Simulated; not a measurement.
# Fowler–Nordheim slope, current and apparent tunnelling mass for monoclinic NaHF₂ along the (100) normal

Tunnelling measurements on an insulating film are commonly reduced to one mass, read from the slope of a Fowler–Nordheim plot. We ask what slope, current and mass to expect for sodium hydrogen difluoride, a wide-gap ionic insulator, when a contact injects electrons at a known depth below the conduction edge. NaHF₂ is not an established device dielectric; it serves here to test the parabolic band on which the usual fit rests. The crystal treated has space group C2 and four atoms in the cell, so the numbers do not belong to the familiar rhombohedral form.

## From the tilted band to the current

A field F tilts the conduction edge. An electron at the Fermi level, Φ below the edge at the contact, meets a triangular barrier of height Φ − eFz, which ends at z = Φ/eF. In the WKB approximation, with the factor before the exponential set to one, the transmission is exp(−2∫κ dz). Since the depth ε below the local edge changes linearly with z,

2∫κ dz = (2/eF) ∫₀^Φ κ(ε) dε.

The integral on the right does not contain the field. The exponent is therefore −(constant)/F for any band shape, and a straight plot is no evidence of a parabolic band.

The parabolic approximation enters next. With κ = √(2mε)/ħ the exponent becomes −B/F, where

B = 4√(2m) Φ^(3/2) / (3ħe).

For the current we take a free-electron metal at zero temperature and let the transmission depend only on the normal part of the energy, the parallel part being reckoned with the free mass m₀ in metal and film alike. For an electron η below the Fermi level the exponent grows, to first order, by η/d, with d = eF/(2κ_Φ) and κ_Φ the decay constant at depth Φ. The sum over the supply is

J = (e m₀/2π²ħ³) exp(−B/F) ∫₀^∞ η exp(−η/d) dη = (e m₀ d²/2π²ħ³) exp(−B/F).

Inserting the parabolic κ_Φ gives

J = A F² exp(−B/F), A = e³m₀ / (8πh m Φ).

A plot of ln(J/F²) against 1/F has slope −B. It yields a mass only if Φ is known, and since m ∝ B²/Φ³, an error of 3% in the barrier shifts the mass by about 10%.

## The film and its data

The barrier and the field are chosen; with a real electrode the barrier would follow from the band offset. Starting structures of one or more of the runs came from the Materials Project.

| quantity | symbol | value | unit | origin |
| --- | --- | --- | --- | --- |
| gap between the two band edges at this parallel wavevector (an edge that the k mesh doesn't hold is placed where k² of the lightest branch passes through zero) | E_g | 6.413 | eV | computed [1] |
| energy above the conduction edge of a propagating state of the lightest conduction band | δ_c | 0.2244 | eV | computed [1] |
| its wavevector along the normal, counted from the extremum at the zone centre | k_c | 0.1884 | 1/Å | computed [1] |
| barrier: conduction edge above the injecting Fermi level | Φ | 2.836 | eV | chosen condition |
| field in the film | F | 15 | MV/cm | chosen condition |
| smallest decay constant among the other parallel wavevectors computed, at (0.5, 0), 2.84 eV under this conduction edge | κ_other | 0.864 | 1/Å | computed [1] |
| decay constant of the branch treated, same energy | κ_this | 0.521 | 1/Å | computed [1] |

[1] Computed: unnamed code, PBEsol DFT, plane waves, PAW files; complex bands by layer matching along the plane's normal.

Constants: ħ^2/2m_0 = 3.81 eV Å²; e = 1.6022×10⁻¹⁹ C; h = 6.6261×10⁻³⁴ J s.

At the chosen depth the branch at zero parallel momentum decays much more slowly than the slowest one at (0.5, 0), the other parallel wavevector computed. Of the two it therefore carries the tunnelling, provided the emitter has states that match it.

## The parabolic estimate

**Mass at the edge.** The propagating state lies a little above the edge, where the band is already slightly non-parabolic. The two-band relation ħ²k²/2m_c = δ(1 + δ/E_g) removes this:

m_c/m₀ = (ħ²/2m₀) k_c² / [δ_c(1 + δ_c/E_g)]

= 3.81 × 0.1884² / [0.2244 × (1 + 0.2244/6.413)] = 0.5823.

**Slope.** With energies in eV and lengths in Å, B comes out in V/Å, and 1 V/Å = 100 MV/cm:

B = (4/3) × √(0.5823/3.81) × 2.836^(3/2) × 100 = 248.9 MV/cm.

**Width of the triangle.**

w = Φ/eF = (2.836/15) × 100 = 18.9 Å.

A thinner film would be crossed directly, through a trapezoid, and the formula would not apply.

**Prefactor.** With Φ in volts, one factor e cancels:

A = (1.6022×10⁻¹⁹)² / (8π × 6.6261×10⁻³⁴ × 2.836 × 0.5823) = 9.334×10⁻⁷ A/V².

**Current density.** With the field in V/cm, exp(−248.9/15) = 6.217×10⁻⁸, and

J = 9.334×10⁻⁷ × (15×10⁶)² × 6.217×10⁻⁸ = 13.1 A/cm².

## The slope from the computed branch

The complex band structure gives κ(ε) directly, without a parabola.

The computed evanescent branch under the conduction edge (computed: unnamed code, PBEsol DFT, plane waves, PAW files; complex bands by layer matching along the plane's normal):

| depth below the edge (eV) | κ (1/Å) |
| --- | --- |
| 0.1157 | 0.1315 |
| 0.4557 | 0.2558 |
| 0.7957 | 0.3299 |
| 1.136 | 0.3842 |
| 1.476 | 0.4262 |
| 1.816 | 0.4594 |
| 2.156 | 0.4856 |
| 2.496 | 0.5059 |
| 2.836 | 0.5210 |

We integrate by trapezoids between the tabulated points. From the edge to the first point, where κ rises as a square root, the area is two thirds of κ times the depth. The sum is

I_ref = 1.089 eV/Å,

B_ref = 2I_ref/e = 2 × 1.089 × 100 = 217.8 MV/cm.

Because B ∝ √m, a parabolic fit with the correct Φ would return

m_app = 0.5823 × (217.8/248.9)² = 0.446 m₀.

The same prefactor with this slope gives the reference current:

J_ref = 9.334×10⁻⁷ × (15×10⁶)² × exp(−217.8/15) = 104 A/cm².

| quantity | this estimate | held against | unit | estimate less reference |
| --- | --- | --- | --- | --- |
| Fowler-Nordheim slope; reference: WKB over the computed branch | 248.9 | 217.8 (a) | MV/cm | +31.1 (+14.3 %) |
| current density; reference: the same prefactor with the slope of the computed branch | 13.1 | 104 (a) | A/cm² | −90.9 (factor 0.13) |

(a) Full calculation, as in [1].

## Weighing the difference

Within this calculation the film's slope is 217.8 MV/cm and the fitted mass 0.446 m₀, about a quarter below the mass at the edge. The parabola overstates the slope by 31.1 MV/cm, and the exponential turns this into a current too small by a factor of about eight.

The edge mass is not the cause. At the first tabulated depth the parabola with m_c reproduces the computed κ to about 1%. A mismatch of some meV between the energy scales of the ground-state and complex-band runs would move m_c by a few per cent at most, and B by half as much. The trapezoids run below the concave curve, but this lowers B_ref by less than 1%.

The cause is the bending of the branch by the valence band. Continued below the edge, the two-band relation reads ħ²κ²/2m_c = ε(1 − ε/E_g). Expanding the root and integrating gives, to first order,

B_two-band ≈ B [1 − 3Φ/(10E_g)].

The correction is about 13%, and higher terms bring it to about 15%. The computed branch lies about 12% below the parabolic slope, so bending of this kind accounts for the miss in sign and size. The slight excess of the two-band value is expected, because the valence band that couples to this branch lies lower than the valence edge from which E_g is counted. The correction grows with Φ, so the mass read from such a plot falls as the barrier rises.

Both slopes rest on PBEsol, whose gap is too small, and their comparison cannot reveal that error. If the true gap were half again as wide, as is plausible for an ionic fluoride, the first-order bending would shrink from about 13% to 9%. At fixed Φ and m_c the slope would then rise by roughly 5% and the current fall by about half; a heavier edge mass, which usually accompanies a wider gap, would act in the same direction.

The current is less certain than the slope. The reference keeps the parabolic prefactor, although d² ∝ 1/κ_Φ² with the computed κ_Φ would raise it by a factor of about 1.6. The free-electron emitter leaves a further uncertainty of a factor of a few. Image-force lowering and the thermal tail of the Fermi function, both omitted, would raise the current. The chosen field is also at or beyond what most insulating films withstand, so 104 A/cm² is an order of magnitude for an ideal film.

Wall times in the study that this comes from, which may hold more runs than are used here (PBEsol, NaHF2, 4 atoms, cutoff 420 eV), all on 2 threads of Intel Xeon 6975P-C (Granite Rapids), shared host:

| run | k-mesh | wall time |
| --- | --- | --- |
| SCF and bands | 6×6×7 | 8 s |
| SCF and transmission | 7×9×9 | 19 s |
